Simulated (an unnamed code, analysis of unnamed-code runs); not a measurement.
# monolayer BiBr3 with Se_Br, part 2 of 3

We look for the structure, spin, formation energy and gap states of neutral Se_Br in monolayer BiBr3. Model: a cell of 32 host atoms with 1 Br taken out and 1 Se put in.

unnamed code; plane-wave PAW DFT, PBEsol; supercells relaxed in a periodic cell with vacuum, the primitive cell and the final single points with the Coulomb interaction cut along the normal.

So far. Step 4 (Band edges against the vacuum level): The band edges were searched for over the zone, on the density of this mesh. The valence top lies 7.18 eV and the conduction bottom 4.21 eV below the vacuum level: a gap of 2.97 eV.

**5. Relaxing the neutral defect**

Level of this step: plane-wave PAW DFT, PBEsol, fully periodic cell with vacuum; relaxation of a defect in a monolayer at fixed charge, a uniform background where charged (unnamed code).

Atoms start from random displacements, so no symmetry is imposed. The relaxation runs in a plain periodic cell, 17 Å high against 34 Å with the cut-off, with 14 Å between the perfect sheet and its image; that is cheaper, but a defect with a dipole feels the field of its images there. The electron count is odd, and the moment is held at 1 μB.

Contents of q0_M1.relax/input.yaml:

```yaml
crystal:
  lattice:
    - [14.42865602, -0.01289551, 0.0]
    - [-7.20163727, 12.50290772, 0.0]
    - [0.0, 0.0, 17.0]
  atoms:
    - { symbol: Bi, position: [0.33836335, 0.00503629, 0.5] }
    - { symbol: Bi, position: [0.00503629, 0.33836335, 0.5] }
    - { symbol: Br, position: [-0.00533507, -0.00533507, 0.59790823] }
    - { symbol: Br, position: [0.17170692, 0.34870401, 0.59787443] }
    - { symbol: Br, position: [0.34870401, 0.17170692, 0.59787443] }
    - { symbol: Br, position: [0.34873471, 0.34873471, 0.40209177] }
    - { symbol: Br, position: [0.49469563, 0.17169272, 0.40212557] }
    - { symbol: Br, position: [0.17169272, 0.49469563, 0.40212557] }
    - { symbol: Bi, position: [0.33836335, 0.50503629, 0.5] }
    - { symbol: Bi, position: [0.00503629, 0.83836335, 0.5] }
    - { symbol: Br, position: [-0.00533507, 0.49466493, 0.59790823] }
    - { symbol: Br, position: [0.17170692, 0.84870401, 0.59787443] }
    - { symbol: Br, position: [0.34870401, 0.67170692, 0.59787443] }
    - { symbol: Br, position: [0.34873471, 0.84873471, 0.40209177] }
    - { symbol: Br, position: [0.49469563, 0.67169272, 0.40212557] }
    - { symbol: Br, position: [0.17169272, 0.99469563, 0.40212557] }
    - { symbol: Bi, position: [0.83836335, 0.00503629, 0.5] }
    - { symbol: Bi, position: [0.50503629, 0.33836335, 0.5] }
    - { symbol: Br, position: [0.49466493, -0.00533507, 0.59790823] }
    - { symbol: Br, position: [0.67170692, 0.34870401, 0.59787443] }
    - { symbol: Br, position: [0.84870401, 0.17170692, 0.59787443] }
    - { symbol: Br, position: [0.84873471, 0.34873471, 0.40209177] }
    - { symbol: Br, position: [0.99469563, 0.17169272, 0.40212557] }
    - { symbol: Br, position: [0.67169272, 0.49469563, 0.40212557] }
    - { symbol: Bi, position: [0.83836335, 0.50503629, 0.5] }
    - { symbol: Bi, position: [0.50503629, 0.83836335, 0.5] }
    - { symbol: Se, position: [0.49466493, 0.49466493, 0.59790823] }
    - { symbol: Br, position: [0.67170692, 0.84870401, 0.59787443] }
    - { symbol: Br, position: [0.84870401, 0.67170692, 0.59787443] }
    - { symbol: Br, position: [0.84873471, 0.84873471, 0.40209177] }
    - { symbol: Br, position: [0.99469563, 0.67169272, 0.40212557] }
    - { symbol: Br, position: [0.67169272, 0.99469563, 0.40212557] }
basis:
  ecutwfc: 420
  xc_grid: 2
hamiltonian:
  xc: pbesol
kpoints:
  mp_grid: { grid: [1, 1, 1] }
magnetization:
  spin_polarized: true
  initial_magnetization: 1
  spin_locking: { lock_magnetization: hard }
scf:
  occupations: { method: fixed }
  max_iter: 80
output:
  forces: true
relax:
  f_tol: 0.02
  max_steps: 80
  random_displacement: { amplitude: 0.08, seed: 1638 }
```

On the command line:

```bash
$ dft run input.yaml --threads 4 --pin off --max-ram 10362MiB --backend cpu --events-out ev --progress --plain --runs-dir out
```

Numbers of over 12 decimals in the logs are rounded to 6 here.

Output:

```text
[...]
Crystal: 32 atoms, lattice volume = 3065.224 Å³
Basis set: ecut = 420 eV, 59909 PW (Γ), exchange–correlation on 200×200×240 points (8 copies of the dense FFT grid, shifted against one another)
Bands: 181, of which v1, the nominal top of the filled ones, is band 149 counted from 1 (148 counted from 0)
Symmetry: 1 space group operations
k-points: 1
[...]
Starting moments: Σ|m| = 1 μB on 32 of 32 sites
[...]
SCF iter   1: F=—  HF=-166325.102443 eV  |F-HF|=—  |Δ(HF+E_count)|=         —  Δρ=7.74e-3 (↑7.71e-3 ↓7.74e-3)  dr2=2.00e1  dr2_m=5.64e-2  M=1.000 μB ∫|m|=1.048 μB  β_m=0.30  ethr=3.10e-3  ⟨swp⟩=6.0  Hψ=1262  notcnv=0  defer=52
[...]
spin=Collinear: Resta preconditioning applied to the charge; magnetization (m = ρ↑ − ρ↓) channel mixes plain (no charge-response kernel on spin).
SCF iter   2: F=—  HF=-166320.588807 eV  |F-HF|=—  |Δ(HF+E_count)|=    4.51e0  Δρ=5.63e-3 (↑4.11e-3 ↓5.63e-3)  dr2=4.42e0  dr2_m=1.56e-1  M=1.000 μB ∫|m|=1.073 μB  β_m=0.38  ethr=3.10e-3  ⟨swp⟩=3.0  Hψ=514  notcnv=0  defer=59
[...]
SCF iter  14: F=-166319.740950 eV  HF=-166319.740950 eV  |F-HF|=4.46e-8  |Δ(HF+E_count)|=   2.28e-7  Δρ=2.17e-6 (↑9.03e-7 ↓2.17e-6)  dr2=2.19e-7  dr2_m=5.32e-8  M=1.000 μB ∫|m|=1.150 μB  ethr=2.26e-10  ⟨swp⟩=3.0  Hψ=828  notcnv=0
SCF 1 converged in 14 iterations: F = -166319.740950 eV  dr2 = 2.19e-7
[...]
relax step   1: F+E_penalty+E_count = -166319.74094963 eV  Δ(F+E_penalty+E_count) = +0.000e0 eV  max|allowed force component| = 7.966e-1 eV/Å  Δτ_max = 0.0000 Å  (14 SCF iters, dr2 threshold 1.00e-5 eV, accepted)
[...]
relax step   2: F+E_penalty+E_count = -166320.08229206 eV  Δ(F+E_penalty+E_count) = -3.413e-1 eV  max|allowed force component| = 3.434e-1 eV/Å  Δτ_max = 0.1648 Å  (10 SCF iters, dr2 threshold 3.97e-5 eV, accepted)
relax step   3: F+E_penalty+E_count = -166320.16866400 eV  Δ(F+E_penalty+E_count) = -8.637e-2 eV  max|allowed force component| = 7.063e-2 eV/Å  Δτ_max = 0.2000 Å  (10 SCF iters, dr2 threshold 7.37e-6 eV, accepted)
relax step   4: F+E_penalty+E_count = -166320.18741773 eV  Δ(F+E_penalty+E_count) = -1.875e-2 eV  max|allowed force component| = 6.980e-2 eV/Å  Δτ_max = 0.1084 Å  (11 SCF iters, accepted)
relax step   5: F+E_penalty+E_count = -166320.20007389 eV  Δ(F+E_penalty+E_count) = -1.266e-2 eV  max|allowed force component| = 8.501e-2 eV/Å  Δτ_max = 0.1955 Å  (11 SCF iters, accepted)
relax step   6: F+E_penalty+E_count = -166320.20413957 eV  Δ(F+E_penalty+E_count) = -4.066e-3 eV  max|allowed force component| = 5.083e-2 eV/Å  Δτ_max = 0.0943 Å  (9 SCF iters, dr2 threshold 7.06e-6 eV, accepted)
relax step   7: F+E_penalty+E_count = -166320.20342334 eV  Δ(F+E_penalty+E_count) = +7.162e-4 eV  max|allowed force component| = 6.842e-2 eV/Å  Δτ_max = 0.0568 Å  (9 SCF iters, dr2 threshold 9.24e-7 eV, rejected (line search))
relax step   8: F+E_penalty+E_count = -166320.20644204 eV  Δ(F+E_penalty+E_count) = -2.302e-3 eV  max|allowed force component| = 9.382e-3 eV/Å  Δτ_max = 0.0284 Å  (10 SCF iters, accepted)
relax step   9: F+E_penalty+E_count = -166320.20687301 eV  Δ(F+E_penalty+E_count) = -4.310e-4 eV  max|allowed force component| = 8.841e-3 eV/Å  Δτ_max = 0.0262 Å  (9 SCF iters, accepted)
relax step  10: F+E_penalty+E_count = -166320.20699158 eV  Δ(F+E_penalty+E_count) = -1.186e-4 eV  max|allowed force component| = 7.873e-3 eV/Å  Δτ_max = 0.0104 Å  (9 SCF iters, accepted)
relax step  11: F+E_penalty+E_count = -166320.20717363 eV  Δ(F+E_penalty+E_count) = -1.820e-4 eV  max|allowed force component| = 8.288e-3 eV/Å  Δτ_max = 0.0083 Å  (8 SCF iters, accepted)
relax step  12: F+E_penalty+E_count = -166320.20814171 eV  Δ(F+E_penalty+E_count) = -9.681e-4 eV  max|allowed force component| = 1.932e-2 eV/Å  Δτ_max = 0.0640 Å  (11 SCF iters, accepted)
relax step  13: F+E_penalty+E_count = -166320.20818497 eV  Δ(F+E_penalty+E_count) = -4.326e-5 eV  max|allowed force component| = 4.592e-2 eV/Å  Δτ_max = 0.1220 Å  (11 SCF iters, accepted)
relax step  14: F+E_penalty+E_count = -166320.21009868 eV  Δ(F+E_penalty+E_count) = -1.914e-3 eV  max|allowed force component| = 2.824e-2 eV/Å  Δτ_max = 0.0595 Å  (9 SCF iters, dr2 threshold 2.11e-6 eV, accepted)
relax step  15: F+E_penalty+E_count = -166320.21102185 eV  Δ(F+E_penalty+E_count) = -9.232e-4 eV  max|allowed force component| = 6.899e-2 eV/Å  Δτ_max = 0.0402 Å  (11 SCF iters, accepted)
relax step  16: F+E_penalty+E_count = -166320.21387703 eV  Δ(F+E_penalty+E_count) = -2.855e-3 eV  max|allowed force component| = 6.102e-2 eV/Å  Δτ_max = 0.1345 Å  (10 SCF iters, dr2 threshold 1.80e-6 eV, accepted)
relax step  17: F+E_penalty+E_count = -166320.17332516 eV  Δ(F+E_penalty+E_count) = +4.055e-2 eV  max|allowed force component| = 3.890e-1 eV/Å  Δτ_max = 0.0953 Å  (9 SCF iters, dr2 threshold 2.91e-6 eV, rejected (line search))
relax step  18: F+E_penalty+E_count = -166320.21867481 eV  Δ(F+E_penalty+E_count) = -4.798e-3 eV  max|allowed force component| = 3.191e-2 eV/Å  Δτ_max = 0.0458 Å  (11 SCF iters, accepted)
relax step  19: F+E_penalty+E_count = -166320.22002357 eV  Δ(F+E_penalty+E_count) = -1.349e-3 eV  max|allowed force component| = 2.288e-2 eV/Å  Δτ_max = 0.0348 Å  (10 SCF iters, accepted)
relax step  20: F+E_penalty+E_count = -166320.21966652 eV  Δ(F+E_penalty+E_count) = +3.571e-4 eV  max|allowed force component| = 5.058e-2 eV/Å  Δτ_max = 0.0242 Å  (10 SCF iters, rejected (line search))
[...]
relax step  21: F+E_penalty+E_count = -166320.22062117 eV  Δ(F+E_penalty+E_count) = -5.976e-4 eV  max|allowed force component| = 6.046e-3 eV/Å  Δτ_max = 0.0118 Å  (9 SCF iters, accepted)
SCF converged after 9 iterations
Stability checked in part: among states of this total moment the steps that led to this state did not find it unstable. No probe was made; neither looks for a lower state of another moment (fixed_total_moment; see scf.lower_state_search)
Magnetization: 1.0000 μB (149.0000 up, 148.0000 down)
Absolute magnetization: 1.1127 μB (∫|ρ↑−ρ↓|, with the PAW one-centre terms)
[...]
Per-site moments (μB) at R_I (Å): [(0.015182, 1.151167), (0.000466161, 1.154258), (0.000178043, 1.181511), [... 29 left out ...]
Free energy (F): -166320.220621 eV
[...]
Internal energy: -166320.220621 eV  (E = F + TS)
E sigma→0 (E₀):  -166320.220621 eV
Fermi energy:    -3.307860 (↑ -3.340274, ↓ -3.307860) eV
[...]
--- Forces (eV/Å), atoms counted from 1 ---
  atom   1  Bi    -0.00220069    -0.00185350     0.00282725
  atom   2  Bi     0.00217170    -0.00016072    -0.00054753
  atom   3  Br    -0.00003338    -0.00127792     0.00072986
  atom   4  Br     0.00012789     0.00000006    -0.00106068
  atom   5  Br     0.00114909     0.00170704    -0.00082104
  atom   6  Br     0.00270594     0.00109486     0.00217407
  atom   7  Br     0.00019470     0.00318258    -0.00176809
  atom   8  Br    -0.00170242    -0.00116748    -0.00117946
  atom   9  Bi     0.00604645     0.00155256     0.00500724
  atom  10  Bi    -0.00185464    -0.00023194     0.00167891
  atom  11  Br    -0.00022254     0.00163697     0.00092196
  atom  12  Br    -0.00034907     0.00016454     0.00001882
  atom  13  Br    -0.00089603    -0.00057289    -0.00159168
  atom  14  Br     0.00053831    -0.00036522     0.00000963
  atom  15  Br    -0.00025513     0.00027139     0.00083131
  atom  16  Br    -0.00154006     0.00051032     0.00024667
  atom  17  Bi     0.00066042    -0.00278934     0.00220046
  atom  18  Bi     0.00329098    -0.00044186    -0.00244081
  atom  19  Br     0.00048282    -0.00140308    -0.00205120
  atom  20  Br     0.00022231    -0.00094673    -0.00024333
  atom  21  Br     0.00011170     0.00092123     0.00003051
  atom  22  Br    -0.00006691     0.00000021    -0.00098494
  atom  23  Br     0.00087762     0.00120300    -0.00064519
  atom  24  Br    -0.00103406    -0.00109448     0.00003236
  atom  25  Bi    -0.00026859    -0.00206145     0.00159291
  atom  26  Bi    -0.00036029     0.00112779     0.00078407
  atom  27  Se    -0.00514532    -0.00022481    -0.00285587
  atom  28  Br    -0.00141909     0.00012614     0.00028392
  atom  29  Br     0.00104392    -0.00062467    -0.00086977
  atom  30  Br    -0.00017954    -0.00123526     0.00008893
  atom  31  Br    -0.00000136     0.00173840    -0.00081354
  atom  32  Br    -0.00209588     0.00121178    -0.00159703
  max |Σ_I F_I| component: 1.13e-5 eV/Å
--- Relaxed structure (21 steps of the walk, 18 accepted, 0 SCFs on fresh bases) ---
  F+E_penalty+E_count = -166320.22062117 eV   max|allowed force component| = 6.046e-3 eV/Å
  atoms:
    - { symbol: Bi, position: [0.344576, 0.006774, 0.504550] }
    - { symbol: Bi, position: [-0.000826, 0.340497, 0.491485] }
    - { symbol: Br, position: [-0.003492, 0.007128, 0.596594] }
    - { symbol: Br, position: [0.160029, 0.333725, 0.587757] }
    - { symbol: Br, position: [0.358591, 0.193385, 0.590048] }
    - { symbol: Br, position: [0.352464, 0.349304, 0.387005] }
    - { symbol: Br, position: [0.497135, 0.151072, 0.399489] }
    - { symbol: Br, position: [0.164742, 0.491003, 0.396747] }
    - { symbol: Bi, position: [0.334503, 0.489487, 0.497416] }
    - { symbol: Bi, position: [0.010583, 0.848735, 0.504038] }
    - { symbol: Br, position: [-0.003631, 0.496802, 0.594691] }
    - { symbol: Br, position: [0.172375, 0.863647, 0.608076] }
    - { symbol: Br, position: [0.355978, 0.651311, 0.607464] }
    - { symbol: Br, position: [0.333851, 0.834737, 0.419522] }
    - { symbol: Br, position: [0.504595, 0.667798, 0.413315] }
    - { symbol: Br, position: [0.180619, 0.998813, 0.405555] }
    - { symbol: Bi, position: [0.834261, 0.007067, 0.499114] }
    - { symbol: Bi, position: [0.514608, 0.344076, 0.482361] }
    - { symbol: Br, position: [0.492697, -0.012526, 0.606412] }
    - { symbol: Br, position: [0.672867, 0.354498, 0.589408] }
    - { symbol: Br, position: [0.840783, 0.173478, 0.592400] }
    - { symbol: Br, position: [0.846348, 0.361045, 0.396250] }
    - { symbol: Br, position: [0.978414, 0.169186, 0.393741] }
    - { symbol: Br, position: [0.683296, 0.524696, 0.404293] }
    - { symbol: Bi, position: [0.844964, 0.517345, 0.499355] }
    - { symbol: Bi, position: [0.501563, 0.827344, 0.510556] }
    - { symbol: Se, position: [0.459641, 0.442424, 0.600132] }
    - { symbol: Br, position: [0.674820, 0.849738, 0.603231] }
    - { symbol: Br, position: [0.855107, 0.679950, 0.601629] }
    - { symbol: Br, position: [0.853188, 0.853111, 0.403275] }
    - { symbol: Br, position: [1.006663, 0.684783, 0.406308] }
    - { symbol: Br, position: [0.657683, 0.982202, 0.406187] }
```

It took 11 min on 4 threads of Arm Neoverse V2, shared host; peak memory 3.6 GiB.

In the next tables energies count from the displaced start, and moves from the positions in the input.

Relaxation path:

```csv
step,energy less that of the first step (eV),largest force component (eV/Å)
1,0.0000,0.7966
2,-0.3413,0.3434
3,-0.4277,0.0706
4,-0.4465,0.0698
5,-0.4591,0.0850
6,-0.4632,0.0508
7,-0.4625,0.0684
8,-0.4655,0.0094
9,-0.4659,0.0088
10,-0.4660,0.0079
11,-0.4662,0.0083
12,-0.4672,0.0193
13,-0.4672,0.0459
14,-0.4691,0.0282
15,-0.4701,0.0690
16,-0.4729,0.0610
17,-0.4324,0.3890
18,-0.4777,0.0319
19,-0.4791,0.0229
20,-0.4787,0.0506
21,-0.4797,0.0060
```

Relaxation steps 7, 17, 20 were tried and not accepted.

The atoms that moved most (Å, from the sites as typed, ahead of the random displacement, the mean shift of all atoms taken out):

```
atom      dx      dy      dz  length
Se27  -0.125  -0.648   0.039   0.661
Br13   0.256  -0.251   0.164   0.394
Br24  -0.044   0.380   0.038   0.384
Br14  -0.110  -0.170   0.297   0.360
Bi18   0.101   0.076  -0.299   0.325
 Br7   0.188  -0.253  -0.044   0.318
 Br5  -0.009   0.275  -0.132   0.306
Br12  -0.094   0.191   0.174   0.275
```

Final coordinates:

```xyz
32
Lattice="14.4287 -0.0129 0.0000 -7.2016 12.5029 0.0000 0.0000 0.0000 17.0000" Properties=species:S:1:pos:R:3
Bi    4.9230    0.0803    8.5773
Bi   -2.4641    4.2572    8.3552
Br   -0.1017    0.0892   10.1421
Br   -0.0944    4.1705    9.9919
Br    3.7813    2.4132   10.0308
Br    2.5700    4.3628    6.5791
Br    6.0850    1.8824    6.7913
Br   -1.1590    6.1368    6.7447
Bi    1.3013    6.1157    8.4561
Bi   -5.9596   10.6115    8.5687
Br   -3.6302    6.2115   10.1097
Br   -3.7325   10.7959   10.3373
Br    0.4458    8.1387   10.3269
Br   -1.1944   10.4323    7.1319
Br    2.4714    8.3429    7.0264
Br   -4.5870   12.4857    6.8944
Bi   11.9864    0.0776    8.4849
Bi    4.9472    4.2953    8.2001
Br    7.1992   -0.1630   10.3090
Br    7.1556    4.4236   10.0199
Br   10.8820    2.1581   10.0708
Br    9.6116    4.5032    6.7363
Br   12.8988    2.1027    6.6936
Br    6.0804    6.5514    6.8730
Bi    8.4660    6.4574    8.4890
Bi    1.2787   10.3377    8.6794
Se    3.4458    5.5257   10.2022
Br    3.6172   10.6155   10.2549
Br    7.4413    8.4903   10.2277
Br    6.1666   10.6554    6.8557
Br    9.5932    8.5488    6.9072
Br    2.4160   12.2719    6.9052
```

The atoms nearest to the centre after the run:

| atom | distance (Å) |
| --- | --- |
| Se27 | 0.666 |
| Bi9 | 2.845 |
| Bi18 | 3.048 |
| Br13 | 3.696 |
| Br5 | 3.773 |
| Br15 | 3.969 |
| Br20 | 3.990 |
| Br6 | 4.143 |
| Br24 | 4.153 |
| Br4 | 4.186 |

With the common shift of the atoms taken out, the largest displacement is 0.66 Å, and the sheet with its defect is 0.43 Å thicker than the perfect one.

(Part 2 of 3 ends here.)

[Logs are printed without paths, hosts, clocks, repeated set-up lines and the standing remarks that a program may print on its own settings, such as how far it seeks lower states.]

[Hosts, paths, dates, database ids (printed as entryN), source tags and the programs' standing remarks are cut or masked in the printed files.]

[Maps of the electrostatic potential energy from the unnamed code leave out the sawtooth potential of an applied field or a dipole correction, so their vacuum need not be flat.]
